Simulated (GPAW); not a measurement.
**Energy-loss spectra of NaH at finite momentum**

What would EELS show for NaH at finite q?

Method: DFT, LDA, plane-wave PAW (GPAW data sets), scalar-relativistic, RPA, finite momentum transfer, in GPAW 26.7.0.

This is a report of a sequence of runs, with most program output left out.

## (1) The starting structure

Symmetry: Fm-3m, No. 225, cubic system. The conventional cell has a = 4.880 Å, b = 4.880 Å, c = 4.880 Å, α = 90.00°, β = 90.00°, γ = 90.00°. Na has 6 H at 2.44 Å nearest. Nearest to H lie 6 Na at 2.44 Å. Farther neighbours are not listed.

## (2) Ground state

First the ground state: is it a metal or has it a gap?

This step: DFT, LDA, plane-wave PAW (GPAW data sets), scalar-relativistic, ground state (GPAW 26.7.0).

File gs.py:

```python
from ase import Atoms
from ase.dft.bandgap import bandgap
from gpaw import GPAW, PW, FermiDirac

atoms = Atoms(['Na', 'H'],
              cell=[[0.000000000000, 2.440000000000, 2.440000000000],
                    [2.440000000000, 0.000000000000, 2.440000000000],
                    [2.440000000000, 2.440000000000, 0.000000000000]],
              scaled_positions=[[0.000000000000, 0.000000000000, 0.000000000000],
                                [0.500000000000, 0.500000000000, 0.500000000000]],
              pbc=[True, True, True])
atoms.calc = GPAW(mode=PW(500), xc='LDA', kpts={'size': (8, 8, 8), 'gamma': True},
                  occupations=FermiDirac(0.05), maxiter=150, txt='gs.txt')
print('energy (eV)', atoms.get_potential_energy())
print('Fermi level (eV)', atoms.calc.get_fermi_level())
print('valence electrons', atoms.calc.get_number_of_electrons())
print('gap (eV)', bandgap(atoms.calc, output=None)[0])
print('direct gap (eV)', bandgap(atoms.calc, direct=True, output=None)[0])
atoms.calc.write('gs.gpw')
```

Launch:

```
> OMP_NUM_THREADS=1 python gs.py
```

The job ended after 4.2 s (1 thread of Arm Neoverse V1, shared host; peak memory 0.12 GiB).

Numbers from this step:

| Quantity | Value |
| --- | --- |
| energy | -5.387 eV |
| Fermi energy | -0.1363 eV |
| gap on the k-mesh | 3.365 eV |
| direct gap on the mesh | 4.262 eV |
| electrons | 8 |

There is a gap, 3.37 eV on this mesh (points off the mesh can give less).

## (3) Bands for the response

At the fixed density, many empty bands are solved on the mesh of the response, since the spectrum sums over them.

This step: DFT, LDA, plane-wave PAW (GPAW data sets), scalar-relativistic, bands at fixed density (GPAW 26.7.0).

File nscf.py:

```python
from ase.dft.bandgap import bandgap
from gpaw import GPAW, FermiDirac

calc = GPAW('gs.gpw').fixed_density(kpts={'size': (14, 14, 14), 'gamma': True}, nbands=27, convergence={'bands': 21},
                                    occupations=FermiDirac(0.001), txt='nscf.txt')
print('gap (eV)', bandgap(calc, output=None)[0])
print('direct gap (eV)', bandgap(calc, direct=True, output=None)[0])
print('top band over the Fermi level (eV)', min(calc.get_eigenvalues(kpt=k)[20] for k in range(len(calc.get_ibz_k_points()))) - calc.get_fermi_level())
calc.write('full.gpw', mode='all')
```

Launch:

```
> OMP_NUM_THREADS=1 python nscf.py
```

It took 32 s on 1 thread; peak memory 0.17 GiB.

Read-outs, printed or worked out from the files:

| Quantity | Value |
| --- | --- |
| gap on the k-mesh | 3.375 eV |

## (4) Loss at finite momentum

At finite momentum transfer the loss function −Im 1/ε shows plasmons and single-particle transitions.

This step: DFT, LDA, plane-wave PAW (GPAW data sets), scalar-relativistic, RPA, finite momentum transfer (GPAW 26.7.0).

File eels.py:

```python
import numpy as np
from gpaw.response.df import DielectricFunction

df = DielectricFunction('full.gpw', frequencies={'type': 'nonlinear', 'domega0': 0.03, 'omega2': 8},
                        ecut=30,
                        eta=0.1,
                        nbands=21,
                        txt='df.txt')
for i, q_c in enumerate([[0.0714285714, 0.0000000000, 0.0000000000], [0.2142857143, 0.0000000000, 0.0000000000], [0.3571428571, 0.0000000000, 0.0000000000], [0.5000000000, 0.0000000000, 0.0000000000]]):
    df.get_eels_spectrum(xc='RPA', q_c=np.array(q_c), filename=f'eels_{i}.csv')
```

Launch:

```
> OMP_NUM_THREADS=1 python eels.py
```

The job ended after 29 s (1 thread; peak memory 0.17 GiB).

This step gave:

| Item | Value |
| --- | --- |
| centre of weight of the strongest loss peak in the window | 10.66 eV |

The loss function −Im 1/ε(q,E) has structure finer than the step of the table below, so its rows give means over 1 eV, whole bins alone (the curve runs from 0 to 29.9 eV). Peaks (eV: height): q = 0.16 Å⁻¹ 9.2: 1.46, 10.2: 1.63, 11.2: 1.68, 12.9: 1.15; q = 0.48 Å⁻¹ 9.5: 1.16, 10.6: 1.38, 11.9: 1.63, 12.7: 1.28; q = 0.80 Å⁻¹ 10.4: 0.957, 12.4: 1.17, 13.6: 1.19, 14.7: 1.15; q = 1.11 Å⁻¹ 10.4: 0.686, 15.0: 1.20.

The momentum lies along (-0.58, 0.58, 0.58). The loss function −Im 1/ε(q,E) by energy loss; means over each step:

| energy loss (eV) | q = 0.16 Å⁻¹ | q = 0.48 Å⁻¹ | q = 0.80 Å⁻¹ | q = 1.11 Å⁻¹ |
| --- | --- | --- | --- | --- |
| 1 | 0.00139 | 0.00121 | 9.9e-4 | 7.9e-4 |
| 2 | 0.00307 | 0.00267 | 0.00223 | 0.00178 |
| 3 | 0.00568 | 0.00509 | 0.00468 | 0.00388 |
| 4 | 0.0164 | 0.0219 | 0.0271 | 0.0244 |
| 5 | 0.0903 | 0.0807 | 0.0909 | 0.0749 |
| 6 | 0.236 | 0.164 | 0.152 | 0.164 |
| 7 | 0.416 | 0.333 | 0.191 | 0.148 |
| 8 | 0.793 | 0.634 | 0.400 | 0.284 |
| 9 | 1.17 | 0.914 | 0.621 | 0.391 |
| 10 | 1.44 | 1.13 | 0.764 | 0.486 |
| 11 | 1.44 | 1.29 | 0.865 | 0.589 |
| 12 | 1.23 | 1.30 | 1.04 | 0.582 |
| 13 | 0.904 | 1.07 | 1.06 | 0.618 |
| 14 | 0.669 | 0.838 | 1.11 | 0.902 |
| 15 | 0.520 | 0.654 | 0.907 | 1.06 |
| 16 | 0.295 | 0.353 | 0.551 | 0.822 |
| 17 | 0.229 | 0.250 | 0.303 | 0.468 |
| 18 | 0.136 | 0.153 | 0.227 | 0.357 |
| 19 | 0.0989 | 0.133 | 0.218 | 0.398 |
| 20 | 0.103 | 0.145 | 0.223 | 0.305 |
| 21 | 0.165 | 0.176 | 0.191 | 0.237 |
| 22 | 0.155 | 0.155 | 0.145 | 0.159 |
| 23 | 0.124 | 0.126 | 0.118 | 0.120 |
| 24 | 0.109 | 0.111 | 0.0908 | 0.0905 |
| 25 | 0.0834 | 0.0801 | 0.0670 | 0.0617 |
| 26 | 0.0947 | 0.0901 | 0.0756 | 0.0699 |
| 27 | 0.145 | 0.141 | 0.130 | 0.124 |
| 28 | 0.113 | 0.110 | 0.0987 | 0.0984 |
| 29 | 0.106 | 0.100 | 0.0909 | 0.0913 |

## (5) Loss with ALDA

The adiabatic LDA kernel adds short-range exchange and correlation to the response; in crystals it binds no excitons.

This step: DFT, LDA, plane-wave PAW (GPAW data sets), scalar-relativistic, linear-response TDDFT with the ALDA kernel, finite momentum transfer (GPAW 26.7.0).

File eels.py:

```python
import numpy as np
from gpaw.response.df import DielectricFunction

df = DielectricFunction('full.gpw', frequencies={'type': 'nonlinear', 'domega0': 0.03, 'omega2': 8},
                        ecut=30,
                        eta=0.1,
                        nbands=21,
                        txt='df.txt')
for i, q_c in enumerate([[0.2857142857, 0.0000000000, 0.0000000000], [0.5000000000, 0.0000000000, 0.0000000000]]):
    df.get_eels_spectrum(xc='ALDA', q_c=np.array(q_c), filename=f'eels_{i}.csv')
```

Launch:

```
> OMP_NUM_THREADS=1 python eels.py
```

Wall time 14 s (1 thread); peak memory 0.2 GiB.

Read-outs, printed or worked out from the files:

```
centre of weight of the strongest loss peak in the window : 11.63 eV
```

The loss function −Im 1/ε(q,E) has structure finer than the step of the table below, so its rows give means over 1 eV, whole bins alone (the curve runs from 0 to 29.9 eV). Peaks (eV: height): q = 0.64 Å⁻¹ 10.1: 1.38, 11.6: 1.77; q = 1.11 Å⁻¹ 10.4: 0.909, 13.6: 1.16, 14.3: 1.17.

The momentum lies along (-0.58, 0.58, 0.58). Table of loss function −Im 1/ε(q,E) by energy loss; means over each step:

| energy loss (eV) | q = 0.64 Å⁻¹ | q = 1.11 Å⁻¹ |
| --- | --- | --- |
| 1 | 0.00127 | 0.00103 |
| 2 | 0.00285 | 0.00234 |
| 3 | 0.00570 | 0.00511 |
| 4 | 0.0303 | 0.0317 |
| 5 | 0.108 | 0.104 |
| 6 | 0.149 | 0.223 |
| 7 | 0.317 | 0.219 |
| 8 | 0.629 | 0.451 |
| 9 | 0.919 | 0.574 |
| 10 | 1.18 | 0.677 |
| 11 | 1.33 | 0.726 |
| 12 | 1.49 | 0.768 |
| 13 | 1.25 | 0.821 |
| 14 | 0.937 | 1.08 |
| 15 | 0.562 | 0.912 |
| 16 | 0.319 | 0.634 |
| 17 | 0.197 | 0.362 |
| 18 | 0.140 | 0.290 |
| 19 | 0.132 | 0.334 |
| 20 | 0.146 | 0.241 |
| 21 | 0.130 | 0.192 |
| 22 | 0.0969 | 0.133 |
| 23 | 0.0762 | 0.104 |
| 24 | 0.0573 | 0.0797 |
| 25 | 0.0412 | 0.0565 |
| 26 | 0.0693 | 0.0702 |
| 27 | 0.139 | 0.131 |
| 28 | 0.104 | 0.101 |
| 29 | 0.0918 | 0.0930 |

## (6) Outcome

```json
{"centre of weight of the strongest loss peak in the window (loss at finite momentum, q = 0.16 per Å)": "10.7 eV", "centre of weight of the strongest loss peak in the window (loss with ALDA, q = 0.64 per Å)": "11.6 eV"}
```

At q = 0.16 Å⁻¹ the loss function has distinct maxima near 9.1 eV, 10.2 eV, 11.2 eV and 12.9 eV. Heights and fine structure depend on the k-mesh and the broadening typed. The window ends at 30 eV, and stronger loss can lie above it. Excitons are missing, and the LDA gap shifts the onset of loss.

[Machine, clock and banner lines and Python warnings are left out of the logs.]

[Logs are printed without paths, hosts, clocks, repeated set-up lines and the standing remarks that a program may print on its own settings, such as how far it seeks lower states.]

[Hosts, paths, dates, database ids (printed as entryN), source tags and the programs' standing remarks are cut or masked in the printed files.]
